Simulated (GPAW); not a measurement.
## A GW run on AlN (P6_3mc) in GPAW, with inputs changed

A base run on AlN (P6_3mc), then changed inputs.

Main program and level: GPAW 26.7.0; LDA and many-body steps on it, plane waves.

The database entry behind the starting cell differs from later determinations by our own check (inner coordinate u about 0.002 short), so it need not match the best structure at ambient conditions.

### Step 1. Set-up

It takes space group P6_3mc (No. 186, hexagonal). Conventional cell: a = 3.113 Å, b = 3.113 Å, c = 4.981 Å, α = 90.00°, β = 90.00°, γ = 120.00°. Nearest to Al lie 4 N at 1.89 Å. Nearest to N lie 4 Al at 1.89 Å. Farther neighbours and most contacts between anions are not listed.

As a file:

```xyz
4
Lattice="3.1130 0.0000 0.0000 -1.5565 2.6959 0.0000 0.0000 0.0000 4.9810" Properties=species:S:1:pos:R:3 pbc="T T T"
Al    0.0000    1.7973    0.0000
Al    1.5565    0.8986    2.4905
N     0.0000    1.7973    1.8928
N     1.5565    0.8986    4.3833
```

The cell and positions come from the Crystallography Open Database and are kept as given unless a step says otherwise.

### Step 2. Base

This step: GPAW 26.7.0; G0W0 on LDA, plane waves, PAW.

Now the one-shot GW correction: screening in the RPA, then the self-energy of the levels asked for.

run.py

```python
import json
import numpy as np
from gpaw.mpi import world
from gpaw.response.g0w0 import G0W0

gw = G0W0('full.gpw',
    filename='gw',
    kpts=[0],
    bands=(6, 10),
    ecut=90,
    nbands=81,
    integrate_gamma='WS',
    ppa=True)
gw.calculate()
res = {mode: {k: v for k, v in r.items() if k != 'sigma_eskwn'}
       for mode, r in gw.all_results.items()}

if world.rank == 0:
    with open('result.json', 'w') as f:
        json.dump(res, f, default=lambda x: x.tolist())
```

On the command line:

```bash
> mpirun -n 4 gpaw python run.py
```

Numbers of over 12 decimals in the logs are rounded to 6 here.

The program printed:

```text
Using integrator: PointIntegrator
FrequencyGridDescriptor(from 0.000+0.000j to 0.000+27.211j eV, 2 points)
Nonperiodic BCs:  [False False False]
Using integrator: PointIntegrator
FrequencyGridDescriptor(from 0.000+0.000j to 0.000+27.211j eV, 2 points)
Nonperiodic BCs:  [False False False]
  ___  _ _ _
 |   || | | |
 | | || | | |
 |__ ||_____|
 |___|

BZ k-points: Symmetries present (total): 6

  [... matrices ...]
144 k-points: 6 x 6 x 4 Monkhorst-Pack grid + [1/12,1/12,1/8]
24 k-points in the irreducible part of the Brillouin zone
       k-points in crystal coordinates                weights
   0:     0.00000000    0.00000000    0.00000000          1/144
   1:     0.00000000    0.00000000    0.25000000          2/144
   2:     0.00000000    0.00000000    0.50000000          1/144
   3:     0.16666667    0.00000000   -0.25000000          6/144
   4:     0.16666667    0.00000000    0.00000000          6/144
   5:     0.16666667    0.00000000    0.25000000          6/144
   6:     0.16666667    0.00000000    0.50000000          6/144
   7:     0.33333333   -0.16666667    0.00000000          6/144
   8:     0.33333333   -0.16666667    0.25000000         12/144
   9:     0.33333333   -0.16666667    0.50000000          6/144
          ...
  23:     0.50000000    0.50000000    0.50000000          3/144

Distributing spins, k-points and bands (1 x 1 x 4) over 4 processes
Number of blocks: 1

Quasi particle states:
k-points (IBZ indices): [0]
Band range: (6, 10)
  [... matrices ...]
Computational parameters:
Plane wave cut-off: 90 eV
Number of bands: 81
Coulomb cutoff: None
Broadening: 0.1 eV

fxc modes: GW
Kernel: RPA
Using Godby-Needs plasmon-pole approximation:
  Fitting energy: i*E0, E0 = 1.000 Hartree
Summing all q:

Calculating screened Coulomb potential
No Coulomb truncation
FrequencyGridDescriptor(from 0.000+0.000j to 0.000+27.211j eV, 2 points)
Removing empty qpoint cache files...

Calculating chi0 body with:
    Ground state adapter containing:
    Number of spins: 1
    Number of kpoints: 144
    Number of irreducible kpoints: 24
    Number of completely occupied states: 8
    Number of partially occupied states: 8
    Occupied states memory: 1.1865234375 M / cpu

    Linear response parametrization:
    q_c: [1.3877787807814457e-17, 1.3877787807814457e-17, 0.0]
    Number of frequency points: 2
    Planewave cutoff: 90.0
    Number of bands: 81
    Number of planewaves: 97
    Broadening (eta): 1e-06
    comm.size: 4
    kncomm.size: 4
    blockcomm.size: 1

    Memory estimate of potentially large arrays:
        chi0_wGG: 0.287140 M / cpu
Integrating chi0 body.

Symmetries of q_c:
    Direct symmetries (Uq -> q): 6
    Indirect symmetries (TUq -> q): 6
In total 12 allowed symmetries.

  [... matrices ...]
24 groups of equivalent kpoints. 83.333333% reduction.

Integral kind: response function
Integrating chi0 head and wings.

Symmetries of q_c:
    Direct symmetries (Uq -> q): 6
    Indirect symmetries (TUq -> q): 6
In total 12 allowed symmetries.

  [... matrices ...]
24 groups of equivalent kpoints. 83.333333% reduction.

Integral kind: response function wings

Calculating chi0 body with:
    Ground state adapter containing:
    Number of spins: 1
    Number of kpoints: 144
    Number of irreducible kpoints: 24
    Number of completely occupied states: 8
    Number of partially occupied states: 8
[... the further q-points ...]

Results:
f:      Occupation numbers
eps:     KS-eigenvalues [eV]
vxc:     KS vxc [eV]
exx:     Exact exchange [eV]
sigma:   Self-energies [eV]
dsigma:  Self-energy derivatives
Z:       Renormalization factors
qp:      QP-energies [eV]

k-point 0 (0): (0.000, 0.000, 0.000)                GW
band       f     eps     vxc     exx   sigma  dsigma       Z      qp
                                                                   GW
   6   1.000   5.672 -17.861 -21.626   3.257  -0.256   0.796   5.268
   7   1.000   5.854 -17.999 -21.701   3.232  -0.256   0.796   5.481
   8   0.000  10.100 -14.766  -9.959  -3.541  -0.212   0.825  11.144
   9   0.000  12.405 -13.656  -8.061  -4.073  -0.202   0.832  13.671
```

Run time: 58 s. Hardware: 4 MPI ranks of Intel Xeon Platinum 8488C (Sapphire Rapids), shared host; peak memory 1.5 GiB; 3.9 min of CPU time.

This step gave:

- G0W0 gap on the points computed: 5.663 eV
- least direct G0W0 gap on the computed points: 5.663 eV
- Z at the valence top: 0.7961
- Z at the conduction bottom: 0.8250
- starting gap on the mesh: 4.245 eV
- k of the valence top: 0, 0, 0
- k of the conduction bottom: 0, 0, 0

The gap on the mesh goes from 4.25 eV to 5.66 eV, a correction of +1.42 eV.

### Step 3. Unknown kernel

This step: G0W0 with a vertex from the B3LYP kernel on LDA, plane waves, PAW.

run.py, as its differences from that of step 2:

```diff
@@ -9,6 +9,7 @@
     bands=(6, 10),
-    ecut=90,
-    nbands=81,
+    ecut=120,
+    nbands=124,
     integrate_gamma='WS',
-    ppa=True)
+    ppa=True,
+    xc='B3LYP')
 gw.calculate()
```

On the command line:

```bash
> mpirun -n 4 gpaw python run.py
```

The program printed:

```text
Using integrator: PointIntegrator
FrequencyGridDescriptor(from 0.000+0.000j to 0.000+27.211j eV, 2 points)
Nonperiodic BCs:  [False False False]
Using integrator: PointIntegrator
FrequencyGridDescriptor(from 0.000+0.000j to 0.000+27.211j eV, 2 points)
Nonperiodic BCs:  [False False False]

--- the script ended with ---
AttributeError: 'XCFlags' object has no attribute 'xc'
```

It took 13 s on 4 MPI ranks; peak memory 0.6 GiB.

The run stopped with an error after 13 s.

The program's words: AttributeError: 'XCFlags' object has no attribute 'xc'

The fault put into this input: unknown kernel.

### Step 4. Side by side

Times are wall times on 4 MPI ranks of Intel Xeon Platinum 8488C (Sapphire Rapids), shared host, good to a factor of about two.

```
 run   mesh  bands  screening cutoff (eV)  DFT gap (eV)  gap on the mesh (eV)  direct (eV)  time
base  6×6×4     81                     90         4.245                 5.663        5.663  58 s
```

### Step 5. Results

* base: 5.663 eV
* known limits: not at the basis limit

**Reading.** Bands and cutoff are finite, so the gap is not at the basis limit. The miss can reach some tenths of an eV and take either sign; the mesh is an error of its own. These stock PAW sets were not made for GW. In the G0W0 run levels were corrected at 1 k point alone, so a gap called «on the mesh» is the least over those, and an edge elsewhere would be missed.

[Paths, hosts, dates, memory and timing lines, banners, echoed tables and standing remarks are left out of the program output.]

[Logs are printed without paths, hosts, clocks, repeated set-up lines and the standing remarks that a program may print on its own settings, such as how far it seeks lower states.]

[Runs of the session that timed out or met a known fault of the program may be left out.]

[Hosts, paths, dates, database ids (printed as entryN), source tags and the programs' standing remarks are cut or masked in the printed files.]
